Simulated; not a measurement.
# Bands by layer and vacuum level of monolayer C3N4, part 3 of 3

Wanted: the bands by layer, the work function or ionisation potential, and valence spectra of monolayer C3N4.

DFT, r2SCAN, plane-wave PAW, default files, scalar-relativistic.

So far, gap on the k-mesh (eV): step 2 (the crystal that the slab is cut from) 1.82.

## Step 4: Bands by layer (continued)

Regions along c: top from 8.0 to 11.5 Å, middle from 7.0 to 8.0 Å.

States with weight above 0.08 nearest the zero at K of the zone, within the window kept, -6.9 to 6.1 eV (levels that the program groups as degenerate share a row):

```
E (eV)  weight, total  weight, top  weight, middle
 -6.53           1.00         0.28            0.44
 -4.32           1.00         0.28            0.45
 -3.62           1.00         0.10            0.81
 -3.44           1.00         0.09            0.82
 -1.60           1.00         0.24            0.52
 -1.10           1.00         0.08            0.84
  2.52           1.00         0.26            0.47
  5.16           1.00         0.23            0.54
```

States with weight above 0.08 nearest the zero at Γ of the zone, within the window kept, -6.9 to 6.1 eV (levels that the program groups as degenerate share a row):

| E (eV) | weight, total | weight, top | weight, middle |
| --- | --- | --- | --- |
| -6.77 | 2.00 | 0.12 | 1.77 |
| -3.59 | 2.00 | 0.52 | 0.95 |
| -2.62 | 1.00 | 0.25 | 0.50 |
| 0.00 | 2.00 | 0.14 | 1.72 |
| 2.11 | 2.00 | 0.54 | 0.91 |
| 4.28 | 1.00 | 0.38 | 0.04 |
| 5.10 | 1.00 | 0.33 | 0.02 |
| 5.40 | 1.00 | 0.09 | 0.04 |

States with weight above 0.08 nearest the zero at M of the zone, within the window kept, -6.9 to 6.1 eV (levels that the program groups as degenerate share a row):

```csv
E (eV),"weight, total","weight, top","weight, middle"
-6.20,1.00,0.28,0.44
-4.42,1.00,0.10,0.80
-3.82,1.00,0.27,0.46
-3.13,1.00,0.09,0.82
-2.11,1.00,0.25,0.50
-0.45,1.00,0.07,0.85
2.90,1.00,0.25,0.50
4.38,1.00,0.25,0.50
```

The largest force component on a free atom is 0.039 eV/Å, a little over the usual target of 0.03 eV/Å.

## Step 5: Density and potential on the grid

The density, the localisation function and the potential are written on the grid, to look at the bonding.

Input file input.yaml:

```yaml
crystal:
  lattice:
    - [4.7844338281, 0.0, 0.0]
    - [-2.3922169141, 4.1434412379, 0.0]
    - [0.0, 0.0, 15.0111242401]
  atoms:
    - { symbol: "N", position: [0.8375522202, 0.1624477798, 0.5002165973] }
    - { symbol: "N", position: [0.8375522202, 0.6751044403, 0.5002165973] }
    - { symbol: "N", position: [0.3248955597, 0.1624477798, 0.5002165973] }
    - { symbol: C, position: [0.6873155452, 0.8436577726, 0.5002161948] }
    - { symbol: C, position: [0.1563422274, 0.8436577726, 0.5002161948] }
    - { symbol: C, position: [0.1563422274, 0.3126844548, 0.5002161948] }
    - { symbol: "N", position: [0.3333333333, 0.6666666667, 0.5002190626] }
kpoints:
  mp_grid: { grid: [6, 6, 1] }
scf:
  occupations: { method: fermi_dirac, width: 0.02 }
  n_extra_bands: 8
hamiltonian:
  xc: r2scan
  pseudopotentials: { kind: paw }
output:
  forces: true
  write_density: true
  write_potential: true
  elf: true
  volumetric_format: npy
```

On the command line:

```console
$ dft run input.yaml --threads 2 --pin off --max-ram 4096MiB --backend cpu --events-out ev --progress --plain --runs-dir out
```

Numbers of over 12 decimals in the logs are rounded to 6 here.

The log of the run:

```text
[...]
Crystal: 7 atoms, lattice volume = 297.581 Å³
Basis set: ecut = 500 eV, 7561 PW (Γ), exchange–correlation on 144×144×480 points (64 copies of the dense FFT grid, shifted against one another)
Bands: 24, of which v1, the nominal top of the filled ones, is band 16 counted from 1 (15 counted from 0)
Symmetry: 12 space group operations
[...]
k-points: 7 of 36 (time reversal used)
[...]
SCF iter   1: F=—  HF=-2291.564751 eV  |F-HF|=—  |Δ(HF+E_count)|=         —  Δρ=1.04e-2  dr2=3.50e-1  dr2_τ=1.24e0  ethr=1.77e-3  ⟨swp⟩=6.9  Hψ=863  notcnv=0  defer=1
[...]
SCF iter   7: F=-2291.611468 eV  HF=-2291.611468 eV  |F-HF|=1.08e-7  |Δ(HF+E_count)|=   3.51e-6  Δρ=8.49e-6  dr2=8.79e-8  dr2_τ=8.32e-9  ethr=3.13e-10  ⟨swp⟩=19.3  Hψ=1665  notcnv=0
SCF 1 converged in 7 iterations: F = -2291.611468 eV  dr2 = 8.79e-8
[...]
SCF converged after 7 iterations
Free energy (F): -2291.611468 eV
[...]
Internal energy: -2291.611468 eV  (E = F + TS)
E sigma→0 (E₀):  -2291.611468 eV
Fermi energy:    -1.527707 eV
[...]
--- Forces (eV/Å), atoms counted from 1 ---
  atom   1  N      0.00556926    -0.00321542     0.00000000
  atom   2  N     -0.00000000     0.00643083     0.00000000
  atom   3  N     -0.00556926    -0.00321542     0.00000000
  atom   4  C      0.03395182     0.01960209     0.00000000
  atom   5  C     -0.03395182     0.01960209     0.00000000
  atom   6  C      0.00000000    -0.03920419     0.00000000
  atom   7  N      0.00000000    -0.00000000     0.00000000
  max |Σ_I F_I| component: 5.25e-16 eV/Å
--- Band table (eV; the first three rows and the last of 7) ---
  k-point 0: bands = [... 12 lower, -6.1673, -5.2005, -2.5814, -2.5814, -0.4742, -0.4742, 1.7005, 2.5175, ... 4 higher]
  k-point 1: bands = [... 12 lower, -6.2293, -4.8965, -3.1375, -2.6911, -0.2814, 0.0424, 1.9467, 2.7614, ... 4 higher]
  k-point 2: bands = [... 12 lower, -6.3458, -4.7198, -4.5108, -2.9176, 0.1158, 1.1477, 2.6584, 3.4868, ... 4 higher]
  k-point 6: bands = [... 12 lower, -6.1985, -6.0247, -4.1813, -3.6781, -0.0605, 2.5777, 4.3083, 4.4824, ... 4 higher]
```

Wall time 4.1 s (2 threads of Intel Xeon 6975P-C (Granite Rapids), shared host); peak memory 1.1 GiB; 8 s of CPU time.

ELF in the ca plane at fractional y = 0.162, with atoms of N within 0.2 Å of it. It is the smooth field of the valence electrons, not physical close to the nuclei.

Values, 7 rows by 16 columns, each cell a mean:
```
0.00 0.00 0.00 0.00 0.00 0.01 0.21 0.60 0.58 0.32 0.02 0.00 0.00 0.00 0.00 0.00
0.00 0.00 0.00 0.00 0.00 0.01 0.29 0.75 0.73 0.43 0.03 0.00 0.00 0.00 0.00 0.00
0.00 0.00 0.00 0.00 0.00 0.00 0.05 0.31 0.37 0.09 0.00 0.00 0.00 0.00 0.00 0.00
0.00 0.00 0.00 0.00 0.00 0.01 0.16 0.63 0.69 0.25 0.01 0.00 0.00 0.00 0.00 0.00
0.00 0.00 0.00 0.00 0.00 0.01 0.29 0.63 0.55 0.42 0.03 0.00 0.00 0.00 0.00 0.00
0.00 0.00 0.00 0.00 0.00 0.00 0.14 0.61 0.67 0.23 0.01 0.00 0.00 0.00 0.00 0.00
0.00 0.00 0.00 0.00 0.00 0.00 0.09 0.50 0.56 0.16 0.00 0.00 0.00 0.00 0.00 0.00
```
Columns run along c (15.0 Å), rows up along a (4.8 Å). Atoms in or near the plane, at fractional coordinates: N at (0.50, 0.84), N at (0.50, 0.32).

Electrostatic potential energy in the ca plane at fractional y = 0.162, with atoms of N within 0.2 Å of it. With pseudopotentials it is smooth inside the atoms' cores, unlike the true potential.

Ten even steps from '0' (-26 eV) to '9' (3 eV), each cell a mean:
```
999999999999999999850027999999999999999999
999999999999999999820006999999999999999999
999999999999999999940007999999999999999999
999999999999999999984369999999999999999999
999999999999999999999999999999999999999999
999999999999999999999999999999999999999999
999999999999999999997689999999999999999999
999999999999999999950017999999999999999999
999999999999999999820006999999999999999999
999999999999999999840017999999999999999999
999999999999999999873158999999999999999999
999999999999999999863157999999999999999999
999999999999999999874258999999999999999999
```
Columns run along c (15.0 Å; values clipped at the 3rd and 97th percentile), rows up along a (4.8 Å). Atoms in or near the plane, at fractional coordinates: N at (0.50, 0.84), N at (0.50, 0.32).

Valence density in the ca plane at fractional y = 0.162, with atoms of N within 0.2 Å of it. It is the smooth field of the valence electrons, not physical close to the nuclei.

Values in e/Å³, 7 rows by 16 columns, each cell a mean:
```
0.0 0.0 0.0 0.0 0.0 0.0 0.1 1.4 2.0 0.1 0.0 0.0 0.0 0.0 0.0 0.0
0.0 0.0 0.0 0.0 0.0 0.0 0.0 1.3 2.0 0.1 0.0 0.0 0.0 0.0 0.0 0.0
0.0 0.0 0.0 0.0 0.0 0.0 0.0 0.2 0.3 0.0 0.0 0.0 0.0 0.0 0.0 0.0
0.0 0.0 0.0 0.0 0.0 0.0 0.0 0.6 0.8 0.1 0.0 0.0 0.0 0.0 0.0 0.0
0.0 0.0 0.0 0.0 0.0 0.0 0.1 1.6 2.4 0.1 0.0 0.0 0.0 0.0 0.0 0.0
0.0 0.0 0.0 0.0 0.0 0.0 0.0 1.0 1.4 0.1 0.0 0.0 0.0 0.0 0.0 0.0
0.0 0.0 0.0 0.0 0.0 0.0 0.0 0.6 0.9 0.1 0.0 0.0 0.0 0.0 0.0 0.0
```
Columns run along c (15.0 Å), rows up along a (4.8 Å). Atoms in or near the plane, at fractional coordinates: N at (0.50, 0.84), N at (0.50, 0.32).

## Step 6: Constant-energy maps

Analysers record intensity over the zone at fixed energy, so the same weights are taken on a square grid of wave vectors.

input.yaml, as its differences from that of step 5:

```diff
@@ -23,5 +23,20 @@
   forces: true
-  write_density: true
   write_potential: true
-  elf: true
-  volumetric_format: npy
+  volumetric_format: []
+  eigenstates:
+    kpoints:
+      - [0.2842217, -0.261993, 0.0]
+      - [0.3557995, -0.297782, 0.0]
+      - [0.4273773, -0.3335709, 0.0]
+      - [0.4989552, -0.3693598, 0.0]
+      - [-0.429467, -0.4051487, 0.0]
+      - [-0.3578892, -0.4409376, 0.0]
+      # [... 113 more points ...]
+      - [-0.0715778, 0.0357889, 0.0]
+      - [0.0, 0.0, 0.0]
+    e_range: [-3.0, 1.5]
+    unfold:
+      supercell_matrix: [[1, 0, 0], [0, 1, 0], [0, 0, 1]]
+      layers:
+        axis: 3
+        edges: [0.23316, 0.466321, 0.466691, 0.533309, 0.533679, 0.76684]
```

The log of the run:

```text
[...]
Crystal: 7 atoms, lattice volume = 297.581 Å³
Basis set: ecut = 500 eV, 7561 PW (Γ), exchange–correlation on 144×144×480 points (64 copies of the dense FFT grid, shifted against one another)
Bands: 24, of which v1, the nominal top of the filled ones, is band 16 counted from 1 (15 counted from 0)
Symmetry: 12 space group operations
[...]
k-points: 7 of 36 (time reversal used)
[...]
SCF iter   1: F=—  HF=-2291.564751 eV  |F-HF|=—  |Δ(HF+E_count)|=         —  Δρ=1.04e-2  dr2=3.50e-1  dr2_τ=1.24e0  ethr=1.77e-3  ⟨swp⟩=6.9  Hψ=863  notcnv=0  defer=1
[...]
SCF iter   7: F=-2291.611468 eV  HF=-2291.611468 eV  |F-HF|=1.08e-7  |Δ(HF+E_count)|=   3.51e-6  Δρ=8.49e-6  dr2=8.79e-8  dr2_τ=8.32e-9  ethr=3.13e-10  ⟨swp⟩=19.3  Hψ=1665  notcnv=0
SCF 1 converged in 7 iterations: F = -2291.611468 eV  dr2 = 8.79e-8
[...]
SCF converged after 7 iterations
Free energy (F): -2291.611468 eV
[...]
Internal energy: -2291.611468 eV  (E = F + TS)
E sigma→0 (E₀):  -2291.611468 eV
Fermi energy:    -1.527707 eV
[...]
--- Forces (eV/Å), atoms counted from 1 ---
  atom   1  N      0.00556926    -0.00321542     0.00000000
  atom   2  N     -0.00000000     0.00643083     0.00000000
  atom   3  N     -0.00556926    -0.00321542     0.00000000
  atom   4  C      0.03395182     0.01960209     0.00000000
  atom   5  C     -0.03395182     0.01960209     0.00000000
  atom   6  C      0.00000000    -0.03920419     0.00000000
  atom   7  N      0.00000000    -0.00000000     0.00000000
  max |Σ_I F_I| component: 5.25e-16 eV/Å
--- Band table (eV; the first three rows and the last of 7) ---
  k-point 0: bands = [... 12 lower, -6.1673, -5.2005, -2.5814, -2.5814, -0.4742, -0.4742, 1.7005, 2.5175, ... 4 higher]
  k-point 1: bands = [... 12 lower, -6.2293, -4.8965, -3.1375, -2.6911, -0.2814, 0.0424, 1.9467, 2.7614, ... 4 higher]
  k-point 2: bands = [... 12 lower, -6.3458, -4.7198, -4.5108, -2.9176, 0.1158, 1.1477, 2.6584, 3.4868, ... 4 higher]
  k-point 6: bands = [... 12 lower, -6.1985, -6.0247, -4.1813, -3.6781, -0.0605, 2.5777, 4.3083, 4.4824, ... 4 higher]
```

Run time: 34 s. Hardware: 2 threads; peak memory 1.3 GiB.

A(k, E = -0.30 eV), top over kx and ky. Zero: valence-band maximum; centre [0, 0, 0]; axes [1, 0, 0], [0, 1, 0].

Values in eV⁻¹, 12 rows by 16 columns, each cell a mean:
```
0.218 0.087 0.021 0.010 0.009 0.010 0.023 0.074 0.074 0.023 0.010 0.009 0.010 0.021 0.087 0.218
0.227 0.049 0.014 0.008 0.008 0.008 0.017 0.050 0.050 0.017 0.008 0.008 0.008 0.014 0.049 0.227
0.223 0.102 0.028 0.013 0.010 0.011 0.030 0.104 0.104 0.030 0.011 0.010 0.013 0.028 0.102 0.223
0.129 0.086 0.060 0.046 0.040 0.047 0.125 0.214 0.214 0.125 0.047 0.040 0.046 0.060 0.086 0.129
0.013 0.016 0.027 0.083 0.205 0.220 0.140 0.143 0.143 0.140 0.220 0.205 0.083 0.027 0.016 0.013
0.008 0.008 0.011 0.036 0.167 0.145 0.168 0.091 0.091 0.168 0.145 0.167 0.036 0.011 0.008 0.008
0.008 0.008 0.011 0.036 0.167 0.145 0.168 0.091 0.091 0.168 0.145 0.167 0.036 0.011 0.008 0.008
0.013 0.016 0.027 0.083 0.205 0.220 0.140 0.143 0.143 0.140 0.220 0.205 0.083 0.027 0.016 0.013
0.129 0.086 0.060 0.046 0.040 0.047 0.125 0.214 0.214 0.125 0.047 0.040 0.046 0.060 0.086 0.129
0.223 0.102 0.028 0.013 0.010 0.011 0.030 0.104 0.104 0.030 0.011 0.010 0.013 0.028 0.102 0.223
0.227 0.049 0.014 0.008 0.008 0.008 0.017 0.050 0.050 0.017 0.008 0.008 0.008 0.014 0.049 0.227
0.218 0.087 0.021 0.010 0.009 0.010 0.023 0.074 0.074 0.023 0.010 0.009 0.010 0.021 0.087 0.218
```
Columns: kx (Å⁻¹) from -0.94 to 0.94; rows upwards: ky (Å⁻¹) from -0.94 to 0.94.

A(k, E = -0.80 eV), top over kx and ky. Zero: valence-band maximum; centre [0, 0, 0]; axes [1, 0, 0], [0, 1, 0].

Ten even steps from '0' (0.007 eV⁻¹) to '9' (0.310 eV⁻¹):
```
000186491000194681000
001921143000341129100
002810033000330018200
001831152000251138100
000168691000196861000
000001210000012100000
000000000000000000000
220000003535300000022
577100011000110001775
112910060000060019211
001820020000020028100
112910060000060019211
577100011000110001775
220000003535300000022
000000000000000000000
000001210000012100000
000168691000196861000
001831152000251138100
002810033000330018200
001921143000341129100
000186491000194681000
```
Columns: kx (Å⁻¹) from -0.94 to 0.94; rows upwards: ky (Å⁻¹) from -0.94 to 0.94.

In the map at -0.30 eV the intensity peaks 0.19 Å⁻¹ from the map's centre (the map runs past the first zone), and 24 % of the points pass 30 % of that peak; the grid step of 0.09 Å⁻¹ is coarse against sharp contours.

## Step 7: Outcome

- ionisation potential: 4.86 eV
- electron affinity (Kohn–Sham): 2.75 eV

What this shows: The valence top of monolayer C3N4 lies 4.86 eV below the vacuum and the lowest empty level 2.75 eV. The gap on the path is direct at Γ. The scalar-relativistic gap is 0.29 eV wider than in the crystal as given, the usual direction, since the bands that disperse along the stacking narrow in few sheets; relaxation of the sheet may add to it. At 1486.7 eV the valence spectrum has its highest listed peaks within 24.9 eV at 0.5 eV (N 2s), 18.3 eV (N 2s), 19.2 eV (N 2s), 21.2 eV (N 2s) and 23.0 eV (N 2s). The shell named is the one with most of the intensity, cross sections included, not always the one with most states there. The structure comes from a computed Materials Project entry, not from a measurement. The in-plane lattice is the parent's, not this functional's own, and band edges are sensitive to such strain. The affinity uses the Kohn–Sham gap, which is too small, so the true affinity is lower and the true ionisation potential usually higher.

[Logs are printed without paths, hosts, clocks, repeated set-up lines and the standing remarks that a program may print on its own settings, such as how far it seeks lower states.]

[Hosts, paths, dates, database ids (printed as entryN), source tags and the programs' standing remarks are cut or masked in the printed files.]

[Maps of the electrostatic potential energy from the program leave out the sawtooth potential of an applied field or a dipole correction, so their vacuum need not be flat; work functions include it.]
